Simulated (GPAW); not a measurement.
# S K edges of In2Co3S2, Cu2GeS3 and TaS2

How do the cations around the absorber shape the S K edge?

Each spectrum comes from a core-hole supercell calculation (GPAW, LDA, excited-electron core hole (neutral cell), supercells with 5.3 to 6.6 Å between holes, Gaussian full width 0.9 eV up to 4 eV, rising linearly to 3.5 eV at 25 eV, without spin-orbit coupling). Logs are left out.

The database entry behind the starting cell has ideal inner coordinates that were not refined, so it need not match the best structure at ambient conditions.

## 1. The absorbers

| crystal | absorber's surroundings | own zero (eV) | rising edge (eV) | first and strongest maxima up to 24 eV above its own zero, eV (height) |
| --- | --- | --- | --- | --- |
| In2Co3S2 (R-3m) | 3 Co at 2.17 Å (pyramidal, site symmetry 3m) | 2457.1 | 2457.0 | 0.5 eV (1.54), 2.4 eV (1.30), 3.9 eV (1.68) and 14.5 eV (1.20) |
| Cu2GeS3 (Cc) | 1 Cu at 2.30 Å, 1 Cu at 2.31 Å, 1 Ge at 2.32 Å and 1 Ge at 2.35 Å (tetrahedral, site symmetry 1) | 2458.0 | 2457.7 | 0.3 eV (2.18), 2.7 eV (1.49), 4.4 eV (1.53) and 15.4 eV (1.01) |
| TaS2 (R-3m) | 3 Ta at 2.45 Å (pyramidal, site symmetry 3m) | 2456.7 | 2456.9 | 0.9 eV (1.13), 3.5 eV (1.68), 6.4 eV (1.22) and 10.7 eV (1.35) |

The rising edge is the photon energy at which the scaled intensity first reaches 0.6 (total-energy differences, less 16.8 eV, the free-atom term for the hole's spin; none where the hole was spin-polarised); it carries a common error. In the free atom LDA prices this hole about 9 eV below PBE, which is itself good to a few eV.

## 2. The spectra

Energy from 2456.7 eV, the lowest zero; each curve has a mean of 1 over its first 20 eV:

| E (eV) | In2Co3S2 | Cu2GeS3 | TaS2 |
| --- | --- | --- | --- |
| -2.00 | 0.00 | 0.00 | 0.00 |
| -1.25 | 0.00 | 0.00 | 0.00 |
| -0.50 | 0.01 | 0.00 | 0.09 |
| 0.25 | 0.59 | 0.01 | 0.76 |
| 1.00 | 1.52 | 0.73 | 1.11 |
| 1.75 | 1.02 | 2.10 | 0.81 |
| 2.50 | 1.29 | 0.46 | 0.69 |
| 3.25 | 1.19 | 0.87 | 1.49 |
| 4.00 | 1.50 | 1.49 | 1.27 |
| 4.75 | 1.36 | 1.27 | 1.03 |
| 5.50 | 0.68 | 1.50 | 0.92 |
| 6.25 | 0.49 | 1.45 | 1.20 |
| 7.00 | 0.62 | 1.27 | 1.02 |
| 7.75 | 0.89 | 1.25 | 0.96 |
| 8.50 | 1.02 | 1.12 | 1.19 |
| 9.25 | 1.01 | 0.97 | 1.30 |
| 10.00 | 0.92 | 0.91 | 1.33 |
| 10.75 | 0.88 | 0.82 | 1.35 |
| 11.50 | 0.82 | 0.69 | 1.26 |
| 12.25 | 0.81 | 0.58 | 1.00 |
| 13.00 | 0.87 | 0.60 | 0.77 |
| 13.75 | 1.03 | 0.71 | 0.68 |
| 14.50 | 1.17 | 0.86 | 0.69 |
| 15.25 | 1.18 | 0.97 | 0.77 |
| 16.00 | 1.10 | 1.00 | 0.87 |
| 16.75 | 1.02 | 1.01 | 0.91 |
| 17.50 | 0.96 | 1.00 | 0.88 |
| 18.25 | 0.91 | 0.94 | 0.86 |
| 19.00 | 0.89 | 0.86 | 0.86 |
| 19.75 | 0.91 | 0.79 | 0.89 |
| 20.50 | 0.93 | 0.74 | 0.92 |
| 21.25 | 0.94 | 0.71 | 0.95 |
| 22.00 | 0.97 | 0.70 | 0.95 |
| 22.75 | 0.98 | 0.69 | 0.91 |
| 23.50 | 0.96 | 0.71 | 0.84 |
| 24.25 | 0.91 | 0.73 | 0.76 |
| 25.00 | 0.83 | 0.74 | 0.70 |
| 25.75 | 0.77 | 0.74 | 0.68 |
| 26.50 | 0.73 | 0.74 | 0.69 |
| 27.25 | 0.69 | 0.75 | 0.72 |
| 28.00 | 0.66 | 0.79 | 0.76 |
| 28.75 | 0.64 | 0.86 | 0.80 |
| 29.50 | 0.64 | 0.94 | 0.85 |
| 30.25 | 0.66 | 1.00 | 0.91 |
| 31.00 | 0.70 | 1.03 | 0.97 |
| 31.75 | 0.75 | 1.01 | 1.03 |

## 3. Reading

After the best relative shift (up to 4 eV allowed) the most alike pair, TaS2 (R-3m) and In2Co3S2 (R-3m), differs by 31 % r.m.s., the least alike, TaS2 (R-3m) and Cu2GeS3 (Cc), by 33 %. Between 0 and 20 eV on the axis shown, these two part most near 1.6 eV, where Cu2GeS3 (Cc) is higher by 1.3. The rising edges span 0.8 eV, lowest for TaS2 (R-3m). For In2Co3S2 (R-3m): a K edge sees empty p states; the first features are S p mixed into the empty d states of the Co neighbours, and the broad ones above probably into the cations' higher empty bands. For Cu2GeS3 (Cc): a K edge sees empty p states on the absorber. For TaS2 (R-3m): a K edge sees empty p states; the first features are S p mixed into the empty d states of the Ta neighbours, and the broad ones above probably into the cations' higher empty bands.

The hole lies in one spin channel, while the script sums the empty states of both and takes the lower zero; where the two channels are split, this blurs and shifts the curve. The starting moments shrank to 0.00 μB or less, so this is hardly a magnetic state. Lifetime broadening is put in by hand, and intensities beyond about 20 eV depend on it. Meshes are coarse enough for small ripples in In2Co3S2 (R-3m) and Cu2GeS3 (Cc). An odd electron count makes a spin-paired run metallic (right for a metal, not for a magnetic or distorted insulator) in TaS2 (R-3m). Some cells keep the holes under 6.5 Å apart, so shapes are probably not fully converged. Cu2GeS3 (Cc) has several inequivalent sites of the absorber; only the listed one is shown, while a measurement adds them all. The structures are entries of the Crystallography Open Database and the Materials Project (computed), used as given.

Wall times in the study that this comes from, which may hold more runs than are used here (GPAW), on shared hosts:

| run | level | formula | atoms | k-mesh | cutoff | spectrum's k-mesh | empty bands | core hole | hardware | runs | wall time |
| --- | --- | --- | --- | --- | --- | --- | --- | --- | --- | --- | --- |
| SCF | LDA | TaS2 | 3 | 9×9×9 | 430 eV | – | – | – | 4 MPI ranks of Arm Neoverse V2 | 1 | 39 s |
| SCF | LDA | TaS2 | 12 | 5×5×5 | 430 eV | – | – | – | 4 MPI ranks of Arm Neoverse V2 | 1 | 92 s |
| core-level spectrum | LDA | TaS2 | 12 | 5×5×5 | 430 eV | 6×6×6 | 161 | XCH | 4 MPI ranks of Arm Neoverse V2 | 1 | 11 min |
| SCF | LDA | TaS2 | 12 | 5×5×5 | 600 eV | – | – | – | 4 MPI ranks of Arm Neoverse V2 | 1 | 2.6 min |
| SCF | LDA | Cu2GeS3 | 12 | 3×3×3 | 430 eV | – | – | – | 4 MPI ranks of Arm Neoverse V2 | 2 | 22 to 24 s each |
| core-level spectrum | LDA | Cu2GeS3 | 12 | 3×3×3 | 430 eV | 4×4×4 | 133 | XCH | 4 MPI ranks of Arm Neoverse V2 | 1 | 3 min |
| SCF | LDA, spin-polarised | In2Co3S2 | 7 | 4×4×4 | 430 eV | – | – | – | 2 MPI ranks of Arm Neoverse V2 | 2 | 63 to 89 s each |
| core-level spectrum | LDA, spin-polarised | In2Co3S2 | 7 | 4×4×4 | 430 eV | 5×5×5 | 84 | XCH | 2 MPI ranks of Arm Neoverse V2 | 1 | 8.8 min |

[Hosts, paths, dates, database ids (printed as entryN), source tags and the programs' standing remarks are cut or masked in the printed files.]
